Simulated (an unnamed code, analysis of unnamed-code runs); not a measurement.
# A hop of F in BaLiF3 (Pm-3m), charge −1

Aim: the barrier of one jump in BaLiF3 (Pm-3m) at charge −1: F_i by the interstitialcy path. The model is a cell of 80 host atoms with 1 F put in; F is the atom that moves.

Program: the unnamed code. Level of theory: plane-wave PAW DFT, PBEsol; relaxation of all atoms of a defect supercell at fixed charge in a uniform background. Results are calculated unless marked as measured.

### Step 1. The structure

The cell holds 81 atoms: 16 Ba, 16 Li and 49 F. Cell: a = 11.197 Å, b = 11.197 Å, c = 11.197 Å, α = 60.0°, β = 60.0°, γ = 60.0°. It derives from BaLiF3 (space group Pm-3m). Nearest the centre at fractional (0.562, 0.312, 0.688): F81 at 0.99 Å, F55 at 0.99 Å, Ba52 at 2.21 Å, F58 at 2.21 Å, Ba71 at 2.21 Å, F77 at 2.21 Å, Li53 at 2.21 Å, Li14 at 2.21 Å. The cell carries charge −1.

The cell's shortest repeat is 11.2 Å.

### Step 2. Relaxation of the start point, charge −1

The ends come first: from an unrelaxed start the top is counted from too high an energy, and the barrier comes out too low. Small random displacements break the symmetry of the ideal sites, so that the defect can distort if it gains by it. The charge of −1 is set by the electron count, and a uniform background keeps the cell neutral.

qm1.start/input.yaml reads:

```yaml
crystal:
  lattice:
    - [0.0, 7.91722014, 7.91722014]
    - [7.91722014, 0.0, 7.91722014]
    - [7.91722014, 7.91722014, 0.0]
  atoms:
    - { symbol: Ba, position: [0.0, 0.0, 0.0] }
    - { symbol: Ba, position: [0.25, 0.25, 0.25] }
    - { symbol: Li, position: [0.125, 0.125, 0.125] }
    - { symbol: Li, position: [0.375, 0.375, 0.375] }
    - { symbol: F, position: [0.0, 0.25, 0.25] }
    - { symbol: F, position: [0.25, 0.0, 0.0] }
    - { symbol: F, position: [0.0, 0.0, 0.25] }
    - { symbol: F, position: [0.25, 0.25, 0.0] }
    - { symbol: F, position: [0.0, 0.25, 0.0] }
    - { symbol: F, position: [0.25, 0.0, 0.25] }
    - { symbol: Ba, position: [0.0, 0.0, 0.5] }
    - { symbol: Ba, position: [0.25, 0.25, 0.75] }
    - { symbol: Li, position: [0.125, 0.125, 0.625] }
    - { symbol: Li, position: [0.375, 0.375, 0.875] }
    - { symbol: F, position: [0.0, 0.25, 0.75] }
    - { symbol: F, position: [0.25, 0.0, 0.5] }
    - { symbol: F, position: [0.0, 0.0, 0.75] }
    - { symbol: F, position: [0.25, 0.25, 0.5] }
    - { symbol: F, position: [0.0, 0.25, 0.5] }
    - { symbol: F, position: [0.25, 0.0, 0.75] }
    - { symbol: Ba, position: [0.0, 0.5, 0.0] }
    - { symbol: Ba, position: [0.25, 0.75, 0.25] }
    - { symbol: Li, position: [0.125, 0.625, 0.125] }
    - { symbol: Li, position: [0.375, 0.875, 0.375] }
    - { symbol: F, position: [0.0, 0.75, 0.25] }
    - { symbol: F, position: [0.25, 0.5, 0.0] }
    - { symbol: F, position: [0.0, 0.5, 0.25] }
    - { symbol: F, position: [0.25, 0.75, 0.0] }
    - { symbol: F, position: [0.0, 0.75, 0.0] }
    - { symbol: F, position: [0.25, 0.5, 0.25] }
    - { symbol: Ba, position: [0.0, 0.5, 0.5] }
    - { symbol: Ba, position: [0.25, 0.75, 0.75] }
    - { symbol: Li, position: [0.125, 0.625, 0.625] }
    - { symbol: Li, position: [0.375, 0.875, 0.875] }
    - { symbol: F, position: [0.0, 0.75, 0.75] }
    - { symbol: F, position: [0.25, 0.5, 0.5] }
    - { symbol: F, position: [0.0, 0.5, 0.75] }
    - { symbol: F, position: [0.25, 0.75, 0.5] }
    - { symbol: F, position: [0.0, 0.75, 0.5] }
    - { symbol: F, position: [0.25, 0.5, 0.75] }
    - { symbol: Ba, position: [0.5, 0.0, 0.0] }
    - { symbol: Ba, position: [0.75, 0.25, 0.25] }
    - { symbol: Li, position: [0.625, 0.125, 0.125] }
    - { symbol: Li, position: [0.875, 0.375, 0.375] }
    - { symbol: F, position: [0.5, 0.25, 0.25] }
    - { symbol: F, position: [0.75, 0.0, 0.0] }
    - { symbol: F, position: [0.5, 0.0, 0.25] }
    - { symbol: F, position: [0.75, 0.25, 0.0] }
    - { symbol: F, position: [0.5, 0.25, 0.0] }
    - { symbol: F, position: [0.75, 0.0, 0.25] }
    - { symbol: Ba, position: [0.5, 0.0, 0.5] }
    - { symbol: Ba, position: [0.75, 0.25, 0.75] }
    - { symbol: Li, position: [0.625, 0.125, 0.625] }
    - { symbol: Li, position: [0.875, 0.375, 0.875] }
    - { symbol: F, position: [0.5, 0.25, 0.75] }
    - { symbol: F, position: [0.75, 0.0, 0.5] }
    - { symbol: F, position: [0.5, 0.0, 0.75] }
    - { symbol: F, position: [0.75, 0.25, 0.5] }
    - { symbol: F, position: [0.5, 0.25, 0.5] }
    - { symbol: F, position: [0.75, 0.0, 0.75] }
    - { symbol: Ba, position: [0.5, 0.5, 0.0] }
    - { symbol: Ba, position: [0.75, 0.75, 0.25] }
    - { symbol: Li, position: [0.625, 0.625, 0.125] }
    - { symbol: Li, position: [0.875, 0.875, 0.375] }
    - { symbol: F, position: [0.5, 0.75, 0.25] }
    - { symbol: F, position: [0.75, 0.5, 0.0] }
    - { symbol: F, position: [0.5, 0.5, 0.25] }
    - { symbol: F, position: [0.75, 0.75, 0.0] }
    - { symbol: F, position: [0.5, 0.75, 0.0] }
    - { symbol: F, position: [0.75, 0.5, 0.25] }
    - { symbol: Ba, position: [0.5, 0.5, 0.5] }
    - { symbol: Ba, position: [0.75, 0.75, 0.75] }
    - { symbol: Li, position: [0.625, 0.625, 0.625] }
    - { symbol: Li, position: [0.875, 0.875, 0.875] }
    - { symbol: F, position: [0.5, 0.75, 0.75] }
    - { symbol: F, position: [0.75, 0.5, 0.5] }
    - { symbol: F, position: [0.5, 0.5, 0.75] }
    - { symbol: F, position: [0.75, 0.75, 0.5] }
    - { symbol: F, position: [0.5, 0.75, 0.5] }
    - { symbol: F, position: [0.75, 0.5, 0.75] }
    - { symbol: F, position: [0.625, 0.375, 0.625] }
total_charge: -1
basis:
  ecutwfc: 420
  xc_grid: 2
hamiltonian:
  xc: pbesol
kpoints:
  mp_grid: { grid: [1, 1, 1], shift: [0.25, 0.25, 0.25] }
scf:
  occupations: { method: fixed }
  max_iter: 150
output:
  forces: true
relax:
  f_tol: 0.02
  max_steps: 70
  random_displacement: { amplitude: 0.03, seed: 6548 }
```

Launch:

```console
> dft run input.yaml --threads 32 --pin off --max-ram 84787MiB --backend cuda --events-out ev --progress --plain --runs-dir out --max-vram 78GiB
```

Numbers of over 12 decimals in the logs are rounded to 6 here.

The log of the run:

```text
[... repeated set-up lines and file paths are left out, and long positions are rounded to six places ...]
The last accepted step is kept in <dir> (removed where the run ends without a failure and the disk answers)
Engine: dft, aarch64-unknown-linux-gnu
Pseudopotentials: kind: paw
Pseudopotential: Ba, paw, valence charge 10, recommended cutoff 420 eV (normal), Ba.paw
Pseudopotential: Li, paw, valence charge 3, recommended cutoff 420 eV (normal), Li.paw
Pseudopotential: F, paw, valence charge 7, recommended cutoff 420 eV (normal), F.paw
Functional definition: PBEsol
  exchange = pbesol_x
  correlation = pbesol_c
[...]
Crystal: 81 atoms, lattice volume = 992.540 Å³
Basis set: ecut = 420 eV, 19579 PW (Γ), exchange–correlation on 150×150×150 points (8 copies of the dense FFT grid, shifted against one another)
Bands: 357, of which v1, the nominal top of the filled ones, is band 276 counted from 1 (275 counted from 0)
Symmetry: 1 space group operations
k-points: 1
Non-local potential: Ba, projectors of the file, l = 0: 3, l = 1: 2, l = 2: 2, l = 3: 2
Non-local potential: Li, projectors of the file, l = 0: 3, l = 1: 2, l = 2: 1
Non-local potential: F, projectors of the file, l = 0: 2, l = 1: 2, l = 2: 1
PAW form: soft (Blöchl's): semilocal exchange-correlation on the pseudo side does not see the compensation charge
PAW frozen core: Ba, regenerated for the run's functional, and the local potential with it (the file was generated under x = pbe(κ = 0.804, μ = 0.219515), c = pbe(β = 0.066725))
PAW frozen core: F, regenerated for the run's functional, and the local potential with it (the file was generated under x = pbe(κ = 0.804, μ = 0.219515), c = pbe(β = 0.066725))
PAW one-centre angular grid: Ba, 194 points (default); XC on 64 Gauss nodes
PAW one-centre angular grid: Li, 110 points (default); XC on 64 Gauss nodes
PAW one-centre angular grid: F, 110 points (default); XC on 64 Gauss nodes
Initial density: superposition of atomic densities (neutral atoms scaled as one to the charged cell's electrons: chi_scale 0, normalization atom), corrected by the library's trained network
Initial wavefunctions: pseudopotential atomic-orbital guess
[...]
Functional: x = pbesol(κ = 0.804, μ = 0.123457), c = pbesol(β = 0.046)
SCF iter   1: F=—  HF=-136404.491367 eV  |F-HF|=—  |Δ(HF+E_count)|=         —  Δρ=2.02e-2  dr2=2.55e0  ethr=1.77e-3  ⟨swp⟩=6.0  Hψ=1272  notcnv=0  defer=79
preconditioner: auto → Resta (q_TF=auto, 2.474 Å⁻¹)  ε∞=3.4  [insulator: Δε(μ)=4.047 eV  Ē_g=17.288 eV  n_scr=258 (ndim 8)  ℏωp=26.9 eV  f_vac=0.000  ε∞_Penn≈3.4]
SCF iter   2: F=—  HF=-136403.768756 eV  |F-HF|=—  |Δ(HF+E_count)|=   7.23e-1  Δρ=4.00e-3  dr2=6.70e-2  ethr=4.62e-4  ⟨swp⟩=2.0  Hψ=600  notcnv=0  defer=79
[...]
SCF iter   6: F=-136403.761536 eV  HF=-136403.761534 eV  |F-HF|=1.77e-6  |Δ(HF+E_count)|=   2.88e-5  Δρ=2.43e-5  dr2=4.76e-6  ethr=1.81e-9  ⟨swp⟩=4.0  Hψ=1455  notcnv=0
SCF 1 converged in 6 iterations: F = -136403.761536 eV  dr2 = 4.76e-6
  greatest PAW one-centre occupation: 1.000 electrons in one spin orbital (limit 2), on the Li atom at site 42 (counted from 0), in its partial waves of l = 0
relax step   1: F+E_penalty+E_count = -136403.76153598 eV  Δ(F+E_penalty+E_count) = +0.000e0 eV  max|allowed force component| = 4.631e0 eV/Å  Δτ_max = 0.0000 Å  (6 SCF iters, dr2 threshold 1.00e-5 eV, accepted)
[... the SCF cycles and remarks between the steps are left out from here to the last step ...]
relax step   2: F+E_penalty+E_count = -136406.84488589 eV  Δ(F+E_penalty+E_count) = -3.083e0 eV  max|allowed force component| = 1.905e0 eV/Å  Δτ_max = 0.1952 Å  (5 SCF iters, dr2 threshold 1.00e-4 eV, accepted)
[...]
SCF 3 converged in 5 iterations: F = -136407.973664 eV  dr2 = 5.86e-5
relax step   3: F+E_penalty+E_count = -136407.97366424 eV  Δ(F+E_penalty+E_count) = -1.129e0 eV  max|allowed force component| = 4.981e-1 eV/Å  Δτ_max = 0.2000 Å  (5 SCF iters, dr2 threshold 1.00e-4 eV, accepted)
[...]
SCF 4 converged in 6 iterations: F = -136408.114090 eV  dr2 = 1.09e-5
[...]
SCF 5 converged in 6 iterations: F = -136408.142292 eV  dr2 = 1.09e-6
[...]
SCF 6 converged in 7 iterations: F = -136408.173524 eV  dr2 = 9.86e-8
[...]
SCF 7 converged in 7 iterations: F = -136408.186575 eV  dr2 = 8.36e-8
[...]
SCF 8 converged in 7 iterations: F = -136408.198116 eV  dr2 = 7.93e-8
[...]
SCF 9 converged in 2 iterations: F = -136408.198383 eV  dr2 = 1.63e-6
[...]
SCF 10 converged in 6 iterations: F = -136408.147776 eV  dr2 = 1.85e-5
[...]
SCF 11 converged in 8 iterations: F = -136408.216872 eV  dr2 = 1.96e-8
[...]
SCF converged after 8 iterations
[...]
- { symbol: F, position: [0.001623, 0.751673, 0.248156] }
    - { symbol: F, position: [0.246876, 0.505773, 0.002882] }
    - { symbol: F, position: [-9.653602342418743e-5, 0.502992, 0.249801] }
    - { symbol: F, position: [0.250266, 0.753181, -0.000578] }
    - { symbol: F, position: [0.000916, 0.752229, -0.000494] }
    - { symbol: F, position: [0.250237, 0.502901, 0.248848] }
    - { symbol: Ba, position: [-0.000789, 0.503687, 0.496185] }
    - { symbol: Ba, position: [0.252613, 0.748806, 0.750412] }
    - { symbol: Li, position: [0.125690, 0.627436, 0.623164] }
    - { symbol: Li, position: [0.379884, 0.878068, 0.869933] }
    - { symbol: F, position: [0.001567, 0.751660, 0.748218] }
    - { symbol: F, position: [0.247235, 0.506007, 0.493898] }
    - { symbol: F, position: [-0.000455, 0.503577, 0.747821] }
    - { symbol: F, position: [0.249386, 0.753884, 0.497616] }
    - { symbol: F, position: [0.002086, 0.751035, 0.497028] }
    - { symbol: F, position: [0.254019, 0.499313, 0.744801] }
    - { symbol: Ba, position: [0.506977, -0.013400, 0.012941] }
    - { symbol: Ba, position: [0.751847, 0.249370, 0.251464] }
    - { symbol: Li, position: [0.626557, 0.126520, 0.124017] }
    - { symbol: Li, position: [0.874926, 0.373543, 0.374824] }
    - { symbol: F, position: [0.501591, 0.251658, 0.248202] }
    - { symbol: F, position: [0.755790, -0.002761, 0.002559] }
    - { symbol: F, position: [0.501847, 0.001341, 0.250122] }
    - { symbol: F, position: [0.752123, 0.251003, 0.000297] }
    - { symbol: F, position: [0.504903, 0.248446, -0.004392] }
    - { symbol: F, position: [0.752789, 0.000319, 0.247623] }
    - { symbol: Ba, position: [0.503938, 0.001369, 0.499344] }
    - { symbol: Ba, position: [0.766870, 0.245807, 0.753743] }
    - { symbol: Li, position: [0.610271, 0.143261, 0.639490] }
    - { symbol: Li, position: [0.873323, 0.379769, 0.876493] }
    - { symbol: F, position: [0.432412, 0.181734, 0.817385] }
    - { symbol: F, position: [0.756028, -0.002621, 0.493657] }
    - { symbol: F, position: [0.517290, -0.019959, 0.732663] }
    - { symbol: F, position: [0.772917, 0.236095, 0.477101] }
    - { symbol: F, position: [0.498389, 0.255089, 0.500639] }
    - { symbol: F, position: [0.749272, 0.004144, 0.751387] }
    - { symbol: Ba, position: [0.499201, 0.501937, -0.002838] }
    - { symbol: Ba, position: [0.753586, 0.749372, 0.250559] }
    - { symbol: Li, position: [0.629747, 0.623393, 0.119927] }
    - { symbol: Li, position: [0.876187, 0.876924, 0.373577] }
    - { symbol: F, position: [0.501502, 0.751713, 0.248070] }
    - { symbol: F, position: [0.751564, 0.501562, -0.001828] }
    - { symbol: F, position: [0.501087, 0.502136, 0.246147] }
    - { symbol: F, position: [0.753586, 0.749561, -0.001416] }
    - { symbol: F, position: [0.501256, 0.749196, 0.000431] }
    - { symbol: F, position: [0.751866, 0.503756, 0.245963] }
    - { symbol: Ba, position: [0.495818, 0.516989, 0.483087] }
    - { symbol: Ba, position: [0.750393, 0.754683, 0.745914] }
    - { symbol: Li, position: [0.623270, 0.625207, 0.626449] }
    - { symbol: Li, position: [0.877318, 0.875757, 0.873399] }
    - { symbol: F, position: [0.501878, 0.751948, 0.747866] }
    - { symbol: F, position: [0.754154, 0.504630, 0.495387] }
    - { symbol: F, position: [0.485323, 0.524012, 0.764233] }
    - { symbol: F, position: [0.752973, 0.750135, 0.496837] }
    - { symbol: F, position: [0.501853, 0.754190, 0.495750] }
    - { symbol: F, position: [0.753848, 0.501802, 0.747885] }
    - { symbol: F, position: [0.571493, 0.322921, 0.678264] }
```

Run time: 6.3 s. Hardware: 1 × NVIDIA GB200 with 32 threads of Arm Neoverse V2, shared host; peak memory 1.3 GiB; 29 s of CPU time.

Step by step:

```csv
step,energy less that of the first step (eV),largest force component (eV/Å)
1,0.0000,4.6305
2,-3.0834,1.9046
3,-4.2121,0.4981
4,-4.3526,0.1886
5,-4.3808,0.0611
6,-4.4120,0.0839
7,-4.4250,0.0825
8,-4.4366,0.1760
9,-4.4368,0.1746
10,-4.3862,0.3290
11,-4.4553,0.0116
```

Relaxation step 10 was tried and not accepted.

The atoms that moved most (Å, from the sites as typed, ahead of the random displacement, the mean shift of all atoms taken out):

```csv
atom,dx,dy,dz,length
F55,-0.006,0.000,-1.077,1.077
F81,0.010,0.000,-0.837,0.837
F77,0.304,-0.002,0.073,0.312
F58,-0.290,0.002,0.070,0.299
F57,-0.294,0.002,-0.022,0.295
F8,0.288,-0.002,-0.024,0.289
Li53,0.260,0.000,0.027,0.262
Li14,-0.259,0.000,0.028,0.261
```

Neighbours of F81 at the end:

```csv
atom,distance (Å)
Li14,2.041
Li53,2.058
F55,2.219
Ba52,2.340
Ba71,2.340
F77,2.448
F58,2.454
F76,2.885
```

Numbers from this step:

| Item | Value |
| --- | --- |
| free energy | -136408.2169 eV |
| r.m.s. move of the farther half of the atoms | 0.02871 Å |
| largest move from the ideal geometry of this structure, a common shift of the far atoms taken out | 1.101 Å |

The relaxation gained 4.455 eV and ended with a largest force component of 0.012 eV/Å.

### Step 3. Relaxation of the end point, charge −1

The end point is relaxed in the same cell and settings, so that the two energies compare. Atoms more than 3.2 Å from the middle of the hop start where the first relaxation left them, the nearer ones on or close to their ideal places, with small random displacements.

qm1.end/input.yaml reads:

```yaml
crystal:
  lattice:
    - [0.0, 7.91722014, 7.91722014]
    - [7.91722014, 0.0, 7.91722014]
    - [7.91722014, 7.91722014, 0.0]
  atoms:
    - { symbol: Ba, position: [0.00211514, -0.00224583, 0.00227678] }
    - { symbol: Ba, position: [0.24958817, 0.25223704, 0.24680701] }
[... 11 atom lines left out ...]
    - { symbol: Li, position: [0.375, 0.375, 0.875] }
[... 25 atom lines left out ...]
    - { symbol: F, position: [0.25, 0.5, 0.75] }
[... 8 atom lines left out ...]
    - { symbol: F, position: [0.5, 0.25, 0.0] }
[... 2 atom lines left out ...]
    - { symbol: Ba, position: [0.75, 0.25, 0.75] }
    - { symbol: Li, position: [0.625, 0.125, 0.625] }
[... 4 atom lines left out ...]
    - { symbol: F, position: [0.75, 0.25, 0.5] }
    - { symbol: F, position: [0.5, 0.25, 0.5] }
    - { symbol: F, position: [0.75, 0.0, 0.75] }
[... 10 atom lines left out ...]
    - { symbol: Ba, position: [0.5, 0.5, 0.5] }
[... 4 atom lines left out ...]
    - { symbol: F, position: [0.75, 0.5, 0.5] }
    - { symbol: F, position: [0.5, 0.5, 0.75] }
[... 3 atom lines left out ...]
    - { symbol: F, position: [0.5, 0.25, 0.75] }
total_charge: -1
basis:
  ecutwfc: 420
  xc_grid: 2
hamiltonian:
  xc: pbesol
kpoints:
  mp_grid: { grid: [1, 1, 1], shift: [0.25, 0.25, 0.25] }
scf:
  occupations: { method: fixed }
  max_iter: 150
output:
  forces: true
relax:
  f_tol: 0.02
  max_steps: 70
  random_displacement: { amplitude: 0.01, seed: 6548 }
```

The log of the run:

```text
[...]
Crystal: 81 atoms, lattice volume = 992.540 Å³
Basis set: ecut = 420 eV, 19579 PW (Γ), exchange–correlation on 150×150×150 points (8 copies of the dense FFT grid, shifted against one another)
Bands: 357, of which v1, the nominal top of the filled ones, is band 276 counted from 1 (275 counted from 0)
[... 1 set-up line as in the run before ...]
k-points: 1
[...]
SCF iter   1: F=—  HF=-136406.804356 eV  |F-HF|=—  |Δ(HF+E_count)|=         —  Δρ=2.01e-2  dr2=2.54e0  ethr=1.77e-3  ⟨swp⟩=6.0  Hψ=1268  notcnv=0  defer=79
[...]
SCF iter   2: F=—  HF=-136406.084161 eV  |F-HF|=—  |Δ(HF+E_count)|=   7.20e-1  Δρ=4.00e-3  dr2=6.43e-2  ethr=4.60e-4  ⟨swp⟩=2.0  Hψ=598  notcnv=0  defer=79
[...]
SCF iter   6: F=-136406.076973 eV  HF=-136406.076973 eV  |F-HF|=6.42e-7  |Δ(HF+E_count)|=   2.14e-5  Δρ=2.59e-5  dr2=4.87e-6  ethr=1.81e-9  ⟨swp⟩=4.0  Hψ=1469  notcnv=0
SCF 1 converged in 6 iterations: F = -136406.076973 eV  dr2 = 4.87e-6
[...]
- { symbol: Ba, position: [0.503897, -0.017145, 0.016609] }
    - { symbol: Ba, position: [0.748497, 0.245909, 0.254850] }
    - { symbol: Li, position: [0.623212, 0.123070, 0.127426] }
    - { symbol: Li, position: [0.871585, 0.369930, 0.378310] }
[...]
- { symbol: Ba, position: [0.500428, -0.001932, 0.503007] }
    - { symbol: Ba, position: [0.763351, 0.242713, 0.757046] }
    - { symbol: Li, position: [0.606414, 0.139982, 0.643580] }
    - { symbol: Li, position: [0.869898, 0.376368, 0.879994] }
[...]
- { symbol: Ba, position: [0.495794, 0.498378, 0.000507] }
    - { symbol: Ba, position: [0.750418, 0.745887, 0.253997] }
    - { symbol: Li, position: [0.626410, 0.619709, 0.123634] }
    - { symbol: Li, position: [0.872844, 0.873565, 0.377094] }
[...]
- { symbol: Ba, position: [0.492634, 0.513637, 0.486784] }
    - { symbol: Ba, position: [0.747045, 0.751302, 0.749475] }
    - { symbol: Li, position: [0.619977, 0.621750, 0.629886] }
    - { symbol: Li, position: [0.873945, 0.872448, 0.876796] }
[...]
- { symbol: F, position: [0.749520, 0.746634, 0.500395] }
    - { symbol: F, position: [0.498579, 0.750885, 0.499284] }
    - { symbol: F, position: [0.750464, 0.498581, 0.751367] }
    - { symbol: F, position: [0.568253, 0.318207, 0.681617] }
```

Wall time 6.4 s (1 × NVIDIA GB200 with 32 threads); peak memory 1.3 GiB; 28 s of CPU time.

The steps of the relaxation:

```csv
step,energy less that of the first step (eV),largest force component (eV/Å)
1,0.0000,4.4233
2,-1.3656,1.9170
3,-1.9742,0.4687
4,-2.0289,0.1312
5,-2.0326,0.0862
6,-2.0460,0.2089
7,-2.0562,0.3542
8,-2.0749,0.3418
9,-2.1302,0.0835
10,-2.1396,0.0124
11,-2.1396,0.0124
12,-2.1399,0.0153
```

The atoms that moved most (Å, from the sites as typed, ahead of the random displacement):

```csv
atom,dx,dy,dz,length
F81,-0.001,0.000,1.080,1.080
F55,0.007,0.000,0.841,0.841
F58,-0.294,0.002,0.017,0.294
F77,0.292,-0.002,0.020,0.293
Li14,-0.272,0.000,-0.034,0.274
Li53,0.266,0.001,-0.029,0.268
Ba71,0.004,-0.162,0.049,0.170
Ba52,-0.002,0.162,0.048,0.169
```

Neighbours of F81 at the end:

```csv
atom,distance (Å)
Li14,2.039
Li53,2.040
F55,2.218
Ba52,2.342
Ba71,2.342
F58,2.450
F77,2.451
F76,2.889
```

This step gave:

```
free energy                                                                                       : -136408.2169 eV
r.m.s. move of the farther half of the atoms                                                      : 0.02912 Å
largest move from the ideal geometry of this structure, a common shift of the far atoms taken out : 1.109 Å
```

The relaxation gained 2.140 eV and ended with a largest force component of 0.015 eV/Å. The end lies within 1 meV of the start.

### Step 4. No path, charge −1

Analysis of the runs above: comparison of two relaxed ends, PBEsol.

It gives:

| Property | Result |
| --- | --- |
| outcome | both ends relax to one structure |
| largest difference | 0.01627 Å |
| energy difference | -2.07e-5 eV |

### Step 5. What came out

* outcome: both ends relax to one structure

What this shows: Start and end relaxed into one structure, so no band was run. The largest move in the relaxations was 1.1 Å. This doesn't show that a second stable place is lacking: the end was set up from the relaxed start, and an atom can slide across on the way. Limits: one k-point off the zone centre stands for the whole zone; spin–orbit coupling, which can matter with heavy atoms, is left out.

[Logs are printed without paths, hosts, clocks, repeated set-up lines and the standing remarks that a program may print on its own settings, such as how far it seeks lower states.]

[Hosts, paths, dates, database ids (printed as entryN), source tags and the programs' standing remarks are cut or masked in the printed files.]
